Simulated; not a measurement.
# SnSe2 (P-3m1): phonons up a ladder of methods, part 2 of 2

Wanted: the same phonon run on SnSe2 (P-3m1) at several levels of theory.

DFT PBEsol, scalar-relativistic, plane waves, PAW (the session's first sound run).

So far, highest optical mode at the zone centre (no LO-TO term) (cm⁻¹): step 5 (phonons at this level, cutoff 420 eV, k-mesh 9×9×6, PBEsol, PAW) 244; step 7 (LDA, PAW, cell volume -5.1 %) 242.

In doubt: the program warns that the response may not be converged on this k-mesh (step 5), which bears on the force constants and all frequencies.

## (8) Relaxation at the next level, cutoff 420 eV, k-mesh 9×9×6 (run 2)

PBE is the common GGA; it tends to give cells a little large. The cell is relaxed at this level first, starting from the base cell; the level goes from PBEsol, PAW to PBE, PAW.

This step: DFT PBE, scalar-relativistic, plane waves, PAW.

Input file input.yaml:

```yaml
crystal:
  lattice:
    - [3.8181958362, 0.0, 0.0]
    - [-1.9090979181, 3.3066545908, 0.0]
    - [0.0, 0.0, 6.1552750655]
  atoms:
    - { symbol: Sn, position: [0.0, 0.0, 0.0] }
    - { symbol: Se, position: [0.3333333333, 0.6666666667, 0.2577151128] }
    - { symbol: Se, position: [0.6666666667, 0.3333333333, 0.7422848872] }
kpoints:
  mp_grid: { grid: [9, 9, 6] }
hamiltonian:
  xc: pbe
scf:
  occupations: { method: fixed }
output:
  forces: true
  stress: true
  eigenvalues: true
relax:
  adjacent_minimum: "off"
  f_tol: 0.001
  max_steps: 60
  cell: { stress_tol: 0.01 }
```

Run with:

```bash
$ dft run input.yaml --threads 4 --pin off --max-ram 16384MiB --backend cpu --events-out ev --progress --plain --runs-dir out
```

Run time: 32 s. Hardware: 4 threads of Arm Neoverse V1, shared host; peak memory 0.49 GiB; 2.1 min of CPU time.

Step by step:

| step | energy less that of the first step (eV) | largest force component (eV/Å) | pressure (GPa) | volume (Å³) |
| --- | --- | --- | --- | --- |
| 1 | 0.0000 | 0.1594 | 2.97 | 77.71 |
| 2 | -0.0151 | 0.1316 | -1.02 | 87.95 |
| 3 | -0.0457 | 0.1589 | -0.66 | 85.28 |
| 4 | -0.0514 | 0.0005 | 0.18 | 85.30 |
| 5 | -0.0531 | 0.0253 | 0.25 | 86.22 |
| 6 | -0.0547 | 0.0222 | 0.14 | 88.28 |
| 7 | -0.0548 | 0.0075 | -0.03 | 89.29 |
| 8 | -0.0548 | 0.0066 | 0.02 | 89.24 |
| 9 | -0.0548 | 0.0000 | 0.00 | 89.25 |
| 10* | -0.0580 | 0.0020 | 0.01 | 89.25 |
| 11 | -0.0581 | 0.0009 | 0.01 | 89.72 |
| 12 | -0.0581 | 0.0004 | 0.01 | 90.22 |
| 13 | -0.0580 | 0.0011 | 0.01 | 90.83 |
| 14 | -0.0580 | 0.0001 | 0.00 | 90.92 |
| 15* | -0.0583 | 0.0001 | 0.00 | 90.92 |

Relaxation steps marked * repeat the geometry before them on a plane-wave basis chosen anew for their cell, so energy and pressure can jump there.

The run keeps the 12 symmetry operations that it works with, so distortions that break them were not tested.

| cell as run | before | after | change |
| --- | --- | --- | --- |
| a (Å) | 3.818 | 3.872 | +1.4 % |
| b (Å) | 3.818 | 3.872 | +1.4 % |
| c (Å) | 6.155 | 7.003 | +13.8 % |
| volume (Å³/atom) | 25.90 | 30.31 | +17.0 % |

The atoms that moved most (Å, as changes of fractional coordinates times the final cell):

| atom | dx | dy | dz | length |
| --- | --- | --- | --- | --- |
| Se2 | 0.000 | 0.000 | -0.210 | 0.210 |
| Se3 | 0.000 | 0.000 | 0.210 | 0.210 |

The relaxed structure:

```xyz
3
Lattice="3.8720 0.0000 0.0000 -1.9360 3.3532 0.0000 0.0000 0.0000 7.0030" Properties=species:S:1:pos:R:3 pbc="T T T"
Sn    0.0000    0.0000    0.0000
Se    0.0000    2.2355    1.5945
Se    1.9360    1.1177    5.4084
```

The volume is 30.31 Å³/atom, +17.0 % against the base level.

The cell grew by 17.0 % in volume. First to last step the energy falls by 0.058 eV, across changes of basis; the largest move, 0.21 Å, is that of Se2 and 1 other atom alike.

## (9) Phonons at this level, cutoff 420 eV, k-mesh 9×9×6 (run 3)

input.yaml, the sections that differ from step 8:

```yaml
crystal:
  lattice:
    - [3.871971928, 0.0, 0.0]
    - [-1.935985964, 3.3532260524, 0.0]
    - [0.0, 0.0, 7.0029681114]
  atoms:
    - { symbol: Sn, position: [0.0, 0.0, 0.0] }
    - { symbol: Se, position: [0.3333333333, 0.6666666667, 0.227694127] }
    - { symbol: Se, position: [0.6666666667, 0.3333333333, 0.772305873] }
output:
  eigenvalues: true
phonons:
  method: dfpt
# kpoints, hamiltonian, scf: as in step 8
# relax: removed
```

Run time: 41 s. Hardware: 4 threads; peak memory 1.4 GiB.

The highest optical mode at the zone centre (no LO-TO term) is 241.6 cm⁻¹, -2.3 cm⁻¹ against the base run, at a volume +17.0 % from the base. Acoustic zeros apart, the lowest mode solved is real, 106 cm⁻¹.

## (10) Relaxation at the next level, cutoff 420 eV, k-mesh 9×9×6 (run 3)

PBE is the common GGA; it tends to give cells a little large. A dispersion correction is added, which pulls weakly bound parts together and so changes the cell and the soft modes. The cell is relaxed at this level first, starting from the base cell; the level goes from PBEsol, PAW to PBE+D3(BJ), PAW. More than one thing changes, so a shift can't be laid on one alone.

This step: DFT PBE+D3(BJ), scalar-relativistic, plane waves, PAW.

Input file input.yaml:

```yaml
crystal:
  lattice:
    - [3.8181958362, 0.0, 0.0]
    - [-1.9090979181, 3.3066545908, 0.0]
    - [0.0, 0.0, 6.1552750655]
  atoms:
    - { symbol: Sn, position: [0.0, 0.0, 0.0] }
    - { symbol: Se, position: [0.3333333333, 0.6666666667, 0.2577151128] }
    - { symbol: Se, position: [0.6666666667, 0.3333333333, 0.7422848872] }
kpoints:
  mp_grid: { grid: [9, 9, 6] }
hamiltonian:
  xc: pbe
  dispersion: d3bj
scf:
  occupations: { method: fixed }
output:
  forces: true
  stress: true
  eigenvalues: true
relax:
  adjacent_minimum: "off"
  f_tol: 0.001
  max_steps: 60
  cell: { stress_tol: 0.01 }
```

The job ended after 15 s (4 threads; peak memory 0.47 GiB).

The steps of the relaxation:

| step | energy less that of the first step (eV) | largest force component (eV/Å) | pressure (GPa) | volume (Å³) |
| --- | --- | --- | --- | --- |
| 1 | 0.0000 | 0.1692 | 0.68 | 77.71 |
| 2 | 0.0091 | 0.3634 | -0.85 | 76.55 |
| 3 | -0.0056 | 0.0092 | -0.09 | 77.48 |
| 4 | -0.0068 | 0.0192 | -0.05 | 76.95 |
| 5 | -0.0071 | 0.0081 | 0.01 | 76.77 |
| 6 | -0.0071 | 0.0001 | 0.00 | 76.75 |
| 7* | -0.0069 | 0.0000 | 0.00 | 76.75 |

Relaxation steps marked * repeat the geometry before them on a plane-wave basis chosen anew for their cell, so energy and pressure can jump there. Relaxation step 2 was tried and not accepted.

Forces are held to the 12 operations that the run works with; a distortion that breaks them can't arise in this run.

| conventional cell, symmetrised | before | after | change |
| --- | --- | --- | --- |
| a (Å) | 3.818 | 3.840 | +0.6 % |
| b (Å) | 3.818 | 3.840 | +0.6 % |
| c (Å) | 6.155 | 6.011 | -2.3 % |
| volume (Å³/atom) | 25.90 | 25.58 | -1.2 % |

The atoms that moved most (Å, as changes of fractional coordinates times the final cell):

| atom | dx | dy | dz | length |
| --- | --- | --- | --- | --- |
| Se3 | 0.000 | 0.000 | -0.044 | 0.044 |
| Se2 | 0.000 | 0.000 | 0.044 | 0.044 |

The relaxed structure:

```xyz
3
Lattice="3.8399 0.0000 0.0000 -1.9200 3.3255 0.0000 0.0000 0.0000 6.0107" Properties=species:S:1:pos:R:3 pbc="T T T"
Sn    0.0000    0.0000    0.0000
Se    0.0000    2.2170    1.5934
Se    1.9200    1.1085    4.4173
```

The volume is 25.58 Å³/atom, -1.2 % against the base level.

## (11) Phonons at this level, cutoff 420 eV, k-mesh 9×9×6 (run 4)

input.yaml, the sections that differ from step 10:

```yaml
crystal:
  lattice:
    - [3.8399354794, 0.0, 0.0]
    - [-1.9199677397, 3.325481674, 0.0]
    - [0.0, 0.0, 6.0107037578]
  atoms:
    - { symbol: Sn, position: [0.0, 0.0, 0.0] }
    - { symbol: Se, position: [0.3333333333, 0.6666666667, 0.2651013525] }
    - { symbol: Se, position: [0.6666666667, 0.3333333333, 0.7348986475] }
output:
  eigenvalues: true
phonons:
  method: dfpt
# kpoints, hamiltonian, scf: as in step 10
# relax: removed
```

Wall time 38 s (4 threads); peak memory 1.2 GiB; 2.4 min of CPU time.

Without the LO-TO term. Patterns of degenerate modes are one choice out of their space. Modes at Γ, with each element's share of the kinetic energy:

| mode | frequency (cm⁻¹) | symmetry | Sn % | Se % |
| --- | --- | --- | --- | --- |
| 1 | 0.0 | acoustic | 43 | 57 |
| 2 | 0.0 | acoustic | 43 | 57 |
| 3 | 0.0 | acoustic | 43 | 57 |
| 4 | 123.1 | Eg | 0 | 100 |
| 5 | 123.1 | Eg | 0 | 100 |
| 6 | 141.9 | Eu | 57 | 43 |
| 7 | 141.9 | Eu | 57 | 43 |
| 8 | 181.1 | A1g | 0 | 100 |
| 9 | 240.0 | A2u | 57 | 43 |

The highest optical mode at the zone centre (no LO-TO term) is 240.0 cm⁻¹, -4.0 cm⁻¹ against the base run, at a volume -1.2 % from the base. Acoustic zeros apart, the lowest mode solved is real, 123 cm⁻¹.

## (12) Relaxation at the next level, cutoff 500 eV, k-mesh 9×9×6

The meta-GGA r2SCAN uses the kinetic energy density and often gives cells nearer experiment than a GGA. The cell is relaxed at this level first, starting from the base cell; the level goes from PBEsol, PAW to r2SCAN, PAW, with a cutoff of 500 eV.

This step: DFT r2SCAN, scalar-relativistic, plane waves, PAW.

Input file input.yaml:

```yaml
crystal:
  lattice:
    - [3.8181958362, 0.0, 0.0]
    - [-1.9090979181, 3.3066545908, 0.0]
    - [0.0, 0.0, 6.1552750655]
  atoms:
    - { symbol: Sn, position: [0.0, 0.0, 0.0] }
    - { symbol: Se, position: [0.3333333333, 0.6666666667, 0.2577151128] }
    - { symbol: Se, position: [0.6666666667, 0.3333333333, 0.7422848872] }
kpoints:
  mp_grid: { grid: [9, 9, 6] }
hamiltonian:
  xc: r2scan
scf:
  occupations: { method: fixed }
output:
  forces: true
  stress: true
  eigenvalues: true
  write_density: true
  write_potential: true
  elf: true
  volumetric_format: npy
relax:
  adjacent_minimum: "off"
  f_tol: 0.001
  max_steps: 60
  cell: { stress_tol: 0.01 }
```

Run time: 53 s. Hardware: 4 threads; peak memory 0.69 GiB; 3.4 min of CPU time.

Step by step:

| step | energy less that of the first step (eV) | largest force component (eV/Å) | pressure (GPa) | volume (Å³) |
| --- | --- | --- | --- | --- |
| 1 | 0.0000 | 0.1431 | 1.01 | 77.71 |
| 2 | 0.0761 | 0.7546 | 0.66 | 86.09 |
| 3 | -0.0187 | 0.0322 | 0.23 | 80.89 |
| 4 | -0.0223 | 0.0170 | 0.06 | 81.94 |
| 5 | -0.0241 | 0.0017 | 0.03 | 82.96 |
| 6 | -0.0241 | 0.0129 | -0.07 | 83.33 |
| 7 | -0.0242 | 0.0004 | 0.00 | 83.33 |
| 8* | -0.0245 | 0.0001 | 0.01 | 83.33 |
| 9 | -0.0245 | 0.0000 | 0.00 | 83.40 |
| 10* | -0.0245 | 0.0000 | 0.00 | 83.40 |

Relaxation steps marked * repeat the geometry before them on a plane-wave basis chosen anew for their cell, so energy and pressure can jump there. Relaxation step 2 was tried and not accepted.

Forces are held to the 12 operations that the run works with; a distortion that breaks them can't arise in this run.

| conventional cell, symmetrised | before | after | change |
| --- | --- | --- | --- |
| a (Å) | 3.818 | 3.841 | +0.6 % |
| b (Å) | 3.818 | 3.841 | +0.6 % |
| c (Å) | 6.155 | 6.528 | +6.1 % |
| volume (Å³/atom) | 25.90 | 27.80 | +7.3 % |

The atoms that moved most (Å, as changes of fractional coordinates times the final cell):

| atom | dx | dy | dz | length |
| --- | --- | --- | --- | --- |
| Se2 | 0.000 | 0.000 | -0.109 | 0.109 |
| Se3 | 0.000 | 0.000 | 0.109 | 0.109 |

The relaxed structure:

```cif
data_structure
_symmetry_space_group_name_H-M 'P 1'
_symmetry_Int_Tables_number 1
_cell_length_a 3.8407
_cell_length_b 3.8407
_cell_length_c 6.5282
_cell_angle_alpha 90.000
_cell_angle_beta 90.000
_cell_angle_gamma 120.000
_cell_volume 83.40
loop_
_atom_site_label
_atom_site_type_symbol
_atom_site_fract_x
_atom_site_fract_y
_atom_site_fract_z
_atom_site_occupancy
Sn1 Sn 0.00000 0.00000 0.00000 1
Se2 Se 0.33333 0.66667 0.24108 1
Se3 Se 0.66667 0.33333 0.75892 1
```

The volume is 27.80 Å³/atom, +7.3 % against the base level.

## (13) Phonons at this level, cutoff 500 eV, k-mesh 9×9×6

input.yaml, the sections that differ from step 12:

```yaml
crystal:
  lattice:
    - [3.8407078634, 0.0, 0.0]
    - [-1.9203539317, 3.3261505782, 0.0]
    - [0.0, 0.0, 6.5281875194]
  atoms:
    - { symbol: Sn, position: [0.0, 0.0, 0.0] }
    - { symbol: Se, position: [0.3333333333, 0.6666666667, 0.2410792074] }
    - { symbol: Se, position: [0.6666666667, 0.3333333333, 0.7589207926] }
output:
  eigenvalues: true
phonons:
  method: dfpt
# kpoints, hamiltonian, scf: as in step 12
# relax: removed
```

Run time: 2.8 min. Hardware: 4 threads; peak memory 2.5 GiB; 11 min of CPU time.

Without the LO-TO term. Patterns of degenerate modes are one choice out of their space. Modes at Γ, with each element's share of the kinetic energy:

| mode | frequency (cm⁻¹) | symmetry | Sn % | Se % |
| --- | --- | --- | --- | --- |
| 1 | 0.0 | acoustic | 43 | 57 |
| 2 | 0.0 | acoustic | 43 | 57 |
| 3 | 0.0 | acoustic | 43 | 57 |
| 4 | 116.3 | Eg | 0 | 100 |
| 5 | 116.3 | Eg | 0 | 100 |
| 6 | 145.3 | Eu | 57 | 43 |
| 7 | 145.3 | Eu | 57 | 43 |
| 8 | 186.9 | A1g | 0 | 100 |
| 9 | 250.4 | A2u | 57 | 43 |

The highest optical mode at the zone centre (no LO-TO term) is 250.4 cm⁻¹, +6.4 cm⁻¹ against the base run, at a volume +7.3 % from the base. Acoustic zeros apart, the lowest mode solved is real, 116 cm⁻¹.

## (14) Relaxation at the next level, cutoff 420 eV, k-mesh 6×6×4

A screened hybrid mixes in a quarter of short-range exact exchange, which tends to open gaps and stiffen bonds; exact exchange is dear, so it runs on a coarser k mesh. The cell is relaxed at this level first, starting from the base cell; the level goes from PBEsol, PAW to HSE06, PAW, with a 6×6×4 k mesh.

This step: DFT HSE06, scalar-relativistic, plane waves, PAW.

Input file input.yaml:

```yaml
crystal:
  lattice:
    - [3.8181958362, 0.0, 0.0]
    - [-1.9090979181, 3.3066545908, 0.0]
    - [0.0, 0.0, 6.1552750655]
  atoms:
    - { symbol: Sn, position: [0.0, 0.0, 0.0] }
    - { symbol: Se, position: [0.3333333333, 0.6666666667, 0.2577151128] }
    - { symbol: Se, position: [0.6666666667, 0.3333333333, 0.7422848872] }
kpoints:
  mp_grid: { grid: [6, 6, 4] }
hamiltonian:
  xc: hse06
scf:
  occupations: { method: fixed }
output:
  forces: true
  stress: true
  eigenvalues: true
relax:
  adjacent_minimum: "off"
  f_tol: 0.001
  max_steps: 60
  cell: { stress_tol: 0.01 }
```

Wall time 7.6 min (4 threads); peak memory 2.5 GiB; 29 min of CPU time.

The volume is 29.36 Å³/atom, +13.3 % against the base level.

## (15) Phonons at this level, cutoff 420 eV, k-mesh 6×6×4

Phonons at this level's own cell. They come from finite displacements.

Input file input.yaml:

```yaml
crystal:
  lattice:
    - [3.827568189, 0.0, 0.0]
    - [-1.9137840945, 3.3147712864, 0.0]
    - [0.0, 0.0, 6.9412847049]
  atoms:
    - { symbol: Sn, position: [0.0, 0.0, 0.0] }
    - { symbol: Se, position: [0.3333333333, 0.6666666667, 0.2249028059] }
    - { symbol: Se, position: [0.6666666667, 0.3333333333, 0.7750971941] }
kpoints:
  mp_grid: { grid: [6, 6, 4] }
hamiltonian:
  xc: hse06
scf:
  occupations: { method: fixed }
output:
  eigenvalues: true
phonons:
  method: fd
  supercell: [1, 1, 1]
```

It took 2.5 min on 4 threads; peak memory 3 GiB.

The highest optical mode at the zone centre (no LO-TO term) is 258.6 cm⁻¹, +14.7 cm⁻¹ against the base run, at a volume +13.3 % from the base. Acoustic zeros apart, the lowest mode solved is real, 111 cm⁻¹.

## (16) Side by side

Times are for 4 threads of Arm Neoverse V1, shared host. Results by setting:

| no. | level | highest optical mode at the zone centre (no LO-TO term) (cm⁻¹) | volume per atom (Å³) | lowest optical zone-centre mode (cm⁻¹) | time | memory (GiB) |
| --- | --- | --- | --- | --- | --- | --- |
| 1 | PBEsol, PAW | 244.0 | 25.90 | 118.5 | 25 min | 4.6 |
| 2 | LDA, PAW | 242.0 | 24.58 | 126.8 | 36 s | 1.2 |
| 3 | PBE, PAW | 241.6 | 30.31 | 105.7 | 41 s | 1.4 |
| 4 | PBE+D3(BJ), PAW | 240.0 | 25.58 | 123.1 | 38 s | 1.2 |
| 5 | r2SCAN, PAW | 250.4 | 27.80 | 116.3 | 2.8 min | 2.5 |
| 6 | HSE06, PAW | 258.6 | 29.36 | 111.2 | 2.5 min | 3.0 |

## (17) The ladder

All rungs together, with their cost.

Cost is the CPU time of the rung's last relaxation and its phonon run, which differ in method or in what they compute, so the costs are not like for like. Ladder, by row:

| level | volume (Å³/atom) | gap on mesh (eV) | highest optical mode at Γ (cm⁻¹) | lowest solved mode, acoustic zeros apart (cm⁻¹) | highest frequency (cm⁻¹) | zero-point energy (eV/cell) | mean ε∞ | core-minutes |
| --- | --- | --- | --- | --- | --- | --- | --- | --- |
| PBEsol, PAW | 25.9 | 0.494 | 244 | 118.5 | – | – | 12.21 | 99.9 |
| LDA, PAW | 24.58 | 0.207 | 242 | 126.8 | – | – | – | 3.2 |
| PBE, PAW | 30.31 | 0.75 | 241.6 | 105.7 | – | – | – | 4.7 |
| PBE+D3(BJ), PAW | 25.59 | 0.385 | 240 | 123.1 | – | – | – | 3.3 |
| r2SCAN, PAW | 27.8 | 1.028 | 250.4 | 116.3 | – | – | – | 14.5 |
| HSE06, PAW | 29.36 | 1.456 | 258.6 | 111.2 | – | – | – | 37.8 |

## (18) What came out

| Quantity | Value |
| --- | --- |
| highest optical mode at the zone centre (no LO-TO term), PBEsol, PAW | 244 cm⁻¹ |
| highest optical mode at the zone centre (no LO-TO term), LDA, PAW | 242 cm⁻¹ |
| highest optical mode at the zone centre (no LO-TO term), PBE, PAW | 242 cm⁻¹ |
| highest optical mode at the zone centre (no LO-TO term), PBE+D3(BJ), PAW | 240 cm⁻¹ |
| highest optical mode at the zone centre (no LO-TO term), r2SCAN, PAW | 250 cm⁻¹ |
| highest optical mode at the zone centre (no LO-TO term), HSE06, PAW | 259 cm⁻¹ |

In words: Across the rungs the highest optical mode at the zone centre (no LO-TO term) spans 240 cm⁻¹ (PBE+D3(BJ), PAW) to 259 cm⁻¹ (HSE06, PAW), a spread of 7.6 % of the base value, while the cell spans 24.58 (LDA, PAW) to 30.31 Å³/atom (PBE, PAW). The phonon runs cost from 2.2 min (LDA, PAW) to 1.7 h (PBEsol, PAW) of CPU time. The rungs differ in method, mesh or in what they compute (field response, Raman tensors), so these times are not like for like. The lowest optical mode at Γ spans 106 cm⁻¹ (PBE, PAW) to 127 cm⁻¹ (LDA, PAW). Each level has its own relaxed cell, and hybrids run on coarser k meshes. With the field response the log warns that the k mesh is coarse for the force constants too, so the frequencies may not be converged. In at least one run the field response is not settled by the k meshes in reach, so its dielectric tensor, Born charges and longitudinal modes are rough. The program warns that the Raman tensors are not converged in the k mesh, so the intensities are rough. Spin-orbit coupling is left out, which can matter for the heavy elements here. In the phonons the program treats the change of the C6 weights of the dispersion term with coordination only in part. These are harmonic frequencies at zero temperature: anharmonic shifts, linewidths and thermal expansion are left out.

Computed beside measured:

```
                                        quantity  measured      LDA, PAW       PBE, PAW  PBE+D3(BJ), PAW   r2SCAN, PAW    HSE06, PAW
Raman mode, Eg, approximate position in … (cm⁻¹)       120  127 (+5.7 %)  106 (-11.9 %)     123 (+2.6 %)  116 (-3.1 %)  111 (-7.4 %)
  Raman mode, A1g, approximate position … (cm⁻¹)       190  181 (-4.7 %)   176 (-7.4 %)     181 (-4.7 %)  187 (-1.6 %)  190 (-0.2 %)
```

Measured values from arxiv:1807.04993 (2018).

**Verdict.** For the Raman mode, of the levels listed nearest comes PBE+D3(BJ), PAW (+2.6 %) and farthest PBE, PAW (-11.9 %). For the Raman mode, of the levels listed nearest comes HSE06, PAW (-0.2 %) and farthest PBE, PAW (-7.4 %). Zero-point motion and thermal expansion (measured at up to 300 K) are not in the computed Raman mode. Limits of convergence are named above.

[Logs are printed without paths, hosts, clocks, repeated set-up lines and the standing remarks that a program may print on its own settings, such as how far it seeks lower states.]

[Hosts, paths, dates, database ids (printed as entryN), source tags and the programs' standing remarks are cut or masked in the printed files.]
